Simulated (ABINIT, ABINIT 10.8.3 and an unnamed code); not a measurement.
# Do two plane-wave codes agree on BaTiO3 (P4mm)?

At matched settings, how closely do two programs agree for BaTiO3 (P4mm)?

Main program and level: ABINIT 10.8.3 and the unnamed code; PBE and many-body steps on it, plane waves.

## 1. Set-up

It takes space group P4mm (No. 99, tetragonal). Conventional cell: a = 3.990 Å, b = 3.990 Å, c = 4.023 Å, α = 90.00°, β = 90.00°, γ = 90.00°. Nearest to Ba lie 12 O at 2.80 to 2.87 Å. Nearest to Ti lie 6 O at 1.84 to 2.18 Å. Nearest to O lie 2 Ti at 1.84 to 2.18 Å and 4 Ba at 2.82 Å. Nearest to O lie 2 Ti at 2.00 Å and 4 Ba at 2.80 to 2.87 Å. Farther neighbours and most contacts between anions are not listed.

The cell and positions come from the Crystallography Open Database and are kept as given unless a step says otherwise. Spin-orbit coupling is left out unless a step names it.

## 2. Empty states on the mesh, 4×4×4 mesh, 322 bands

This step: ABINIT 10.8.3; DFT, PBE, plane waves, norm-conserving pseudopotentials.

The sums over transitions need many empty states on a uniform mesh; this step solves for them.

File run.abi:

```
acell 3*1.0 Angstrom
rprim 
  3.990480000000 0.000000000000 0.000000000000
  0.000000000000 3.990480000000 0.000000000000
  0.000000000000 0.000000000000 4.023030000000
ntypat 3
znucl 56 22 8
natom 5
typat 1 2 3 3 3
xred 
  0.000000000000 0.000000000000 0.000000000000
  0.500000000000 0.500000000000 0.522000000000
  0.500000000000 0.500000000000 0.979000000000
  0.500000000000 0.000000000000 0.488000000000
  0.000000000000 0.500000000000 0.488000000000
pp_dirpath "pseudos"
pseudos "Ba.upf, Ti.upf, O.upf"
ecut 38
ngkpt 4 4 4
nshiftk 1
shiftk 0 0 0
kptopt 1
chksymbreak 0
irdden 1
istwfk *1
nband 322
prtvol 0
optdriver 6
gwr_task "HDIAGO"
paral_kgb 0
occopt 1
indata_prefix "in"
outdata_prefix "out"
tmpdata_prefix "tmp"
```

On the command line:

```sh
> OMP_NUM_THREADS=1 mpirun -n 4 abinit run.abi > log
```

What it wrote:

```text
.Version 10.8.3 of ABINIT. v10.8.2 released Aug 2026.

 Symmetries : space group P4 m m (# 99); Bravais tP (primitive tetrag.)
[... echo of the input left out ...]
== DATASET  1 ==================================================================
-   mpi_nproc: 4, omp_nthreads: 1 (-1 if OMP is not activated)

--- !DatasetInfo
iteration_state: {dtset: 1, }
dimensions: {natom: 5, nkpt: 18, mband: 322, nsppol: 1, nspinor: 1, nspden: 1, mpw: 4868, }
cutoff_energies: {ecut:  38.0, pawecutdg:  -1.0, }
[...]
Indirect band gap semiconductor
 Fundamental gap:     1.851 (eV)
   VBM:     6.718 (eV) at k: [ 5.0000E-01,  5.0000E-01,  5.0000E-01]
   CBM:     8.569 (eV) at k: [ 0.0000E+00,  0.0000E+00,  0.0000E+00]
 Direct gap:         2.222 (eV) at k: [ 0.0000E+00,  0.0000E+00,  0.0000E+00]

== END DATASET(S) ==============================================================
================================================================================

 -outvars: echo values of variables after computation  --------
           etotal      0.0000000000E+00
            nband         322
             nkpt          18
          spgroup          99
 [... the other variables as echoed above ...]

 Calculation completed.
```

It took 7.1 min on 4 MPI ranks of Arm Neoverse V1, shared host; peak memory 5.3 GiB; 28 min of CPU time.

This step gave:

* gap: 1.851 eV
* k of the valence top: 0.5, 0.5, 0.5
* k of the conduction bottom: 0, 0, 0
* least direct gap: 2.222 eV
* k points computed: 18
* lowest point of the top converged band, above the valence top: 145.1917 eV

On this mesh the gap is 1.851 eV.

The density comes from a self-consistent run that is not shown.

## 3. Screening, 4×4×4 mesh, 140 bands, screening to 141.5 eV

The RPA dielectric matrix is built and inverted for each q.

This step: RPA screening on PBE, plane waves, norm-conserving pseudopotentials.

run.abi, as its differences from that of step 2:

```diff
@@ -23,10 +23,11 @@
 chksymbreak 0
-irdden 1
 istwfk *1
-nband 322
-prtvol 0
-optdriver 6
-gwr_task "HDIAGO"
-paral_kgb 0
 occopt 1
+irdwfk 1
+optdriver 3
+nband 140
+ecuteps 5.2
+inclvkb 2
+awtr 1
+symchi 1
 indata_prefix "in"
```

What it wrote:

```text
.Version 10.8.3 of ABINIT. v10.8.2 released Aug 2026.

 Symmetries : space group P4 m m (# 99); Bravais tP (primitive tetrag.)
[... echo of the input left out ...]
== DATASET  1 ==================================================================
-   mpi_nproc: 4, omp_nthreads: 1 (-1 if OMP is not activated)

--- !DatasetInfo
iteration_state: {dtset: 1, }
dimensions: {natom: 5, nkpt: 18, mband: 140, nsppol: 1, nspinor: 1, nspden: 1, mpw: 4868, }
cutoff_energies: {ecut:  38.0, pawecutdg:  -1.0, }
electrons: {nelect:   4.00000000E+01, charge:   0.00000000E+00, occopt:   1.00000000E+00, tsmear:   1.00000000E-02, }

 SCREENING: Calculation of the susceptibility and dielectric matrices

 Based on a program developped by R.W. Godby, V. Olevano, G. Onida, and L. Reining.
 Incorporated in ABINIT by V. Olevano, G.-M. Rignanese, and M. Torrent.
.Using double precision arithmetic ; gwpc =  8

[... cell and pseudopotentials left out ...]
--------------------------------------------------------------------------------

 ==== K-mesh for the wavefunctions ====
 Number of points in the irreducible wedge :    18
[... list of points left out ...]
 Together with  8 symmetry operations and time-reversal symmetry
 yields    64 points in the full Brillouin Zone.

 ==== Q-mesh for the screening function ====
 Number of points in the irreducible wedge :    18
[... list of points left out ...]
 Together with  8 symmetry operations and time-reversal symmetry
 yields    64 points in the full Brillouin Zone.

 setmesh: FFT mesh size selected  =    30x   30x   30
          total number of points  =        27000

 vcoul_init : cutoff-mode = AUXILIARY_FUNCTION
 q-points for optical limit:   1
     1)      0.000010    0.000020    0.000030

- screening: taking advantage of time-reversal symmetry
- Maximum band index for partially occupied states nbvw = 20
- Remaining bands to be divided among processors   nbcw = 120
- Number of bands treated by each node ~30

 Number of electrons calculated from density =   40.0000; Expected =   40.0000
 average of density, n =  0.092525
 r_s =    1.3716
 omega_plasma =   29.3417 [eV]

 calculating chi0 at frequencies [eV] :
  1    0.000000E+00    0.000000E+00
  2    0.000000E+00    2.934172E+01

--------------------------------------------------------------------------------
  q-point number  1        q = ( 0.000000, 0.000000, 0.000000) [r.l.u.]
--------------------------------------------------------------------------------
[... chi0 elements left out ...]
 For q-point:  0.000010 0.000020 0.000030
  dielectric constant =   5.8014
  dielectric constant without local fields =   6.4321

  Average fulfillment of the sum rule on Im[epsilon] for q-point    1 :     68.46  [%]
[... wings left out ...]
  q-point number  2        q = ( 0.250000, 0.000000, 0.000000) [r.l.u.]
--------------------------------------------------------------------------------
[... chi0 elements left out ...]
  Average fulfillment of the sum rule on Im[epsilon] for q-point    2 :     79.20  [%]

 [... 16 further q-points ...]
```

Wall time 4.2 min (4 MPI ranks); peak memory 2.1 GiB; 17 min of CPU time.

This step gave:

```yaml
eps_infinity_with_local_fields_on_this_mesh_along_the_program_s_q_direction: 5.801
the_same_without_local_fields: 6.432
plasma_frequency: 29.34 eV
plane_waves_in_the_screening_matrix: 251
```

Local fields lower ε∞ by 10 %. On a Γ-centred mesh this coarse the value itself is usually too large, while a short band sum pulls it down.

## 4. ABINIT, norm-conserving, Godby-Needs plasmon pole

The self-energy is evaluated for the states that the input lists, and the levels follow from it, in one-shot runs by the linearised quasiparticle equation.

This step: G0W0 on PBE, plane waves, norm-conserving pseudopotentials.

run.abi, as its differences from that of step 3:

```diff
@@ -26,8 +26,17 @@
 irdwfk 1
-optdriver 3
+optdriver 4
 nband 140
+gwcalctyp 0
+ecutsigx 38
+symsigma 1
+nkptgw 2
+kptgw 
+  0.5000000000 0.5000000000 0.5000000000
+  0.0000000000 0.0000000000 0.0000000000
+bdgw 
+  18 23
+  19 23
 ecuteps 5.2
-inclvkb 2
-awtr 1
-symchi 1
+irdscr 1
+ppmodel 1
 indata_prefix "in"
```

What it wrote:

```text
.Version 10.8.3 of ABINIT. v10.8.2 released Aug 2026.

 Symmetries : space group P4 m m (# 99); Bravais tP (primitive tetrag.)
[... echo of the input left out ...]
== DATASET  1 ==================================================================
-   mpi_nproc: 4, omp_nthreads: 1 (-1 if OMP is not activated)

--- !DatasetInfo
iteration_state: {dtset: 1, }
dimensions: {natom: 5, nkpt: 18, mband: 140, nsppol: 1, nspinor: 1, nspden: 1, mpw: 4868, }
cutoff_energies: {ecut:  38.0, pawecutdg:  -1.0, }
electrons: {nelect:   4.00000000E+01, charge:   0.00000000E+00, occopt:   1.00000000E+00, tsmear:   1.00000000E-02, }

 SIGMA: Calculation of the GW corrections

 Based on a program developped by R.W. Godby, V. Olevano, G. Onida, and L. Reining.
 Incorporated in ABINIT by V. Olevano, G.-M. Rignanese, and M. Torrent.
.Using double precision arithmetic ; gwpc =  8

[... cell and pseudopotentials left out ...]
--------------------------------------------------------------------------------

 ==== K-mesh for the wavefunctions ====
 Number of points in the irreducible wedge :    18
[... list of points left out ...]
 Together with  8 symmetry operations and time-reversal symmetry
 yields    64 points in the full Brillouin Zone.

 ==== Q-mesh for screening function ====
 Number of points in the irreducible wedge :    18
[... list of points left out ...]
 Together with  8 symmetry operations and time-reversal symmetry
 yields    64 points in the full Brillouin Zone.

 vcoul_init : cutoff-mode = AUXILIARY_FUNCTION
 q-points for optical limit:   1
     1)      0.000010    0.000020    0.000030
 setmesh: FFT mesh size selected  =    45x   45x   45
          total number of points  =        91125

 Number of electrons calculated from density =   40.0000; Expected =   40.0000
 average of density, n =  0.092525
 r_s =    1.3716
 omega_plasma =   29.3417 [eV]

 === KS Band Gaps ===
  >>>> For spin  1
   Minimum direct gap =   2.2217 [eV], located at k-point      :   0.0000  0.0000  0.0000
   Fundamental gap    =   1.8512 [eV], Top of valence bands at :   0.5000  0.5000  0.5000
                                       Bottom of conduction at :   0.0000  0.0000  0.0000
 SIGMA fundamental parameters:
 PLASMON POLE MODEL  1
 number of plane-waves for SigmaX                 4865
 number of plane-waves for SigmaC and W            251
 number of plane-waves for wavefunctions          4865
 number of bands                                   140
 number of independent spin polarizations            1
 number of spinorial components                      1
 number of k-points in IBZ                          18
 number of q-points in IBZ                          18
 number of symmetry operations                       8
 number of k-points in BZ                           64
 number of q-points in BZ                           64
 number of frequencies for dSigma/dE                 9
 frequency step for dSigma/dE [eV]                0.25
 number of omega for Sigma on real axis              0
 max omega for Sigma on real axis  [eV]           0.00
 zcut for avoiding poles [eV]                     0.10

 EPSILON^-1 parameters (SCR file):
 dimension of the eps^-1 matrix on file            251
 dimension of the eps^-1 matrix used               251
 number of plane-waves for wavefunctions          4865
 number of bands                                   140
 number of q-points in IBZ                          18
 number of frequencies                               2
 number of real frequencies                          1
 number of imag frequencies                          1

 matrix elements of self-energy operator (all in [eV])

 Perturbative Calculation

--- !SelfEnergy_ee
iteration_state: {dtset: 1, }
kpoint     : [   0.500,    0.500,    0.500, ]
spin       : 1
KS_gap     :    4.248
QP_gap     :    6.080
Delta_QP_KS:    1.832
data: !SigmaeeData |
     Band     E0 <VxcDFT>   SigX SigC(E0)      Z dSigC/dE  Sig(E)    E-E0       E
       18   6.542 -19.963 -24.993   4.955   0.766  -0.306 -20.021  -0.057   6.484
       19   6.542 -19.963 -24.993   4.955   0.766  -0.306 -20.021  -0.057   6.484
       20   6.718 -20.008 -25.051   5.008   0.764  -0.309 -20.034  -0.027   6.691
       21  10.965 -21.853 -13.090  -6.336   0.744  -0.344 -20.048   1.805  12.771
       22  10.977 -21.854 -13.211  -6.171   0.743  -0.345 -20.017   1.837  12.815
       23  10.977 -21.854 -13.211  -6.171   0.743  -0.345 -20.017   1.837  12.815

--- !SelfEnergy_ee
iteration_state: {dtset: 1, }
kpoint     : [   0.000,    0.000,    0.000, ]
spin       : 1
KS_gap     :    2.222
QP_gap     :    3.741
Delta_QP_KS:    1.519
data: !SigmaeeData |
     Band     E0 <VxcDFT>   SigX SigC(E0)      Z dSigC/dE  Sig(E)    E-E0       E
       19   6.347 -20.006 -24.534   4.475   0.771  -0.298 -20.047  -0.042   6.306
       20   6.347 -20.006 -24.534   4.475   0.771  -0.298 -20.047  -0.042   6.306
       21   8.569 -18.775 -11.365  -5.517   0.781  -0.281 -17.297   1.477  10.046
       22   8.936 -19.060 -12.059  -5.074   0.779  -0.284 -17.559   1.502  10.438
       23   8.936 -19.060 -12.059  -5.074   0.779  -0.284 -17.559   1.502  10.438

== END DATASET(S) ==============================================================
================================================================================

 -outvars: echo values of variables after computation  --------
           etotal      0.0000000000E+00
            nband         140
             nkpt          18
          spgroup          99
 [... the other variables as echoed above ...]

 Calculation completed.
```

The job ended after 28 s (4 MPI ranks; peak memory 1.8 GiB).

This step gave:

```
G0W0 gap on the points computed              : 3.355 eV
starting gap on the mesh                     : 1.851 eV
k of the valence top                         : 0.5, 0.5, 0.5
k of the conduction bottom                   : 0, 0, 0
Z at the valence top                         : 0.764
Z at the conduction bottom                   : 0.781
least direct G0W0 gap on the computed points : 3.740 eV
```

The gap on the mesh goes from 1.85 eV to 3.35 eV, a correction of +1.50 eV.

## 5. Screening, 4×4×4 mesh, 140 bands, screening to 141.5 eV

This step: RPA screening on PBE, plane waves, norm-conserving pseudopotentials.

run.abi, as its differences from that of step 4:

```diff
@@ -26,17 +26,13 @@
 irdwfk 1
-optdriver 4
+optdriver 3
 nband 140
-gwcalctyp 0
-ecutsigx 38
-symsigma 1
-nkptgw 2
-kptgw 
-  0.5000000000 0.5000000000 0.5000000000
-  0.0000000000 0.0000000000 0.0000000000
-bdgw 
-  18 23
-  19 23
 ecuteps 5.2
-irdscr 1
-ppmodel 1
+inclvkb 2
+awtr 1
+symchi 1
+gwcalctyp 2
+nfreqre 16
+freqremax 40 eV
+nfreqim 8
+spmeth 0
 indata_prefix "in"
```

What it wrote:

```text
.Version 10.8.3 of ABINIT. v10.8.2 released Aug 2026.

 Symmetries : space group P4 m m (# 99); Bravais tP (primitive tetrag.)
[... echo of the input left out ...]
== DATASET  1 ==================================================================
-   mpi_nproc: 4, omp_nthreads: 1 (-1 if OMP is not activated)

--- !DatasetInfo
iteration_state: {dtset: 1, }
dimensions: {natom: 5, nkpt: 18, mband: 140, nsppol: 1, nspinor: 1, nspden: 1, mpw: 4868, }
cutoff_energies: {ecut:  38.0, pawecutdg:  -1.0, }
electrons: {nelect:   4.00000000E+01, charge:   0.00000000E+00, occopt:   1.00000000E+00, tsmear:   1.00000000E-02, }

 SCREENING: Calculation of the susceptibility and dielectric matrices

 Based on a program developped by R.W. Godby, V. Olevano, G. Onida, and L. Reining.
 Incorporated in ABINIT by V. Olevano, G.-M. Rignanese, and M. Torrent.
.Using double precision arithmetic ; gwpc =  8

[... cell and pseudopotentials left out ...]
--------------------------------------------------------------------------------

 ==== K-mesh for the wavefunctions ====
 Number of points in the irreducible wedge :    18
[... list of points left out ...]
 Together with  8 symmetry operations and time-reversal symmetry
 yields    64 points in the full Brillouin Zone.

 ==== Q-mesh for the screening function ====
 Number of points in the irreducible wedge :    18
[... list of points left out ...]
 Together with  8 symmetry operations and time-reversal symmetry
 yields    64 points in the full Brillouin Zone.

 setmesh: FFT mesh size selected  =    30x   30x   30
          total number of points  =        27000

 vcoul_init : cutoff-mode = AUXILIARY_FUNCTION
 q-points for optical limit:   1
     1)      0.000010    0.000020    0.000030

- screening: taking advantage of time-reversal symmetry
- Maximum band index for partially occupied states nbvw = 20
- Remaining bands to be divided among processors   nbcw = 120
- Number of bands treated by each node ~30

 Number of electrons calculated from density =   40.0000; Expected =   40.0000
 average of density, n =  0.092525
 r_s =    1.3716
 omega_plasma =   29.3417 [eV]

 calculating chi0 at frequencies [eV] :
  1    0.000000E+00    0.000000E+00
  2    2.666667E+00    0.000000E+00
  3    5.333333E+00    0.000000E+00
[...]
23    0.000000E+00    7.472825E+01
 24    0.000000E+00    1.052182E+02

--------------------------------------------------------------------------------
  q-point number  1        q = ( 0.000000, 0.000000, 0.000000) [r.l.u.]
--------------------------------------------------------------------------------
[... chi0 elements left out ...]
  [... further frequencies ...]

 No. of calculated frequencies >  15, stop printing
 For q-point:  0.000010 0.000020 0.000030
  dielectric constant =   5.8014
  dielectric constant without local fields =   6.4321

  Average fulfillment of the sum rule on Im[epsilon] for q-point    1 :     68.46  [%]
[... wings left out ...]
  q-point number  2        q = ( 0.250000, 0.000000, 0.000000) [r.l.u.]
--------------------------------------------------------------------------------
[... chi0 elements left out ...]
  [... further frequencies ...]

 No. of calculated frequencies >  15, stop printing
  Average fulfillment of the sum rule on Im[epsilon] for q-point    2 :     79.20  [%]

 [... 16 further q-points ...]
```

Wall time 23 min (4 MPI ranks); peak memory 2.2 GiB; 1.5 h of CPU time.

Numbers from this step:

- ε∞ with local fields, on this mesh, along the program's q direction: 5.801
- the same without local fields: 6.432
- plasma frequency: 29.34 eV
- plane waves in the screening matrix: 251

[end of part 1 of 2]

[Paths, hosts, dates, memory and timing lines, banners, echoed tables and standing remarks are left out of the program output.]

[Logs are printed without paths, hosts, clocks, repeated set-up lines and the standing remarks that a program may print on its own settings, such as how far it seeks lower states.]

[Runs of the session that timed out or met a known fault of the program may be left out.]

[Hosts, paths, dates, database ids (printed as entryN), source tags and the programs' standing remarks are cut or masked in the printed files.]

[G0W0 gaps are taken among the corrected bands and points alone; a level outside them can change the order at an edge.]

[Where the unnamed code stands beside ABINIT at settings called matched, ABINIT's density can come from a denser mesh and the files from another edition; pairs whose starting gaps differed by over 0.03 eV were left out, so agreement reads better than it is.]
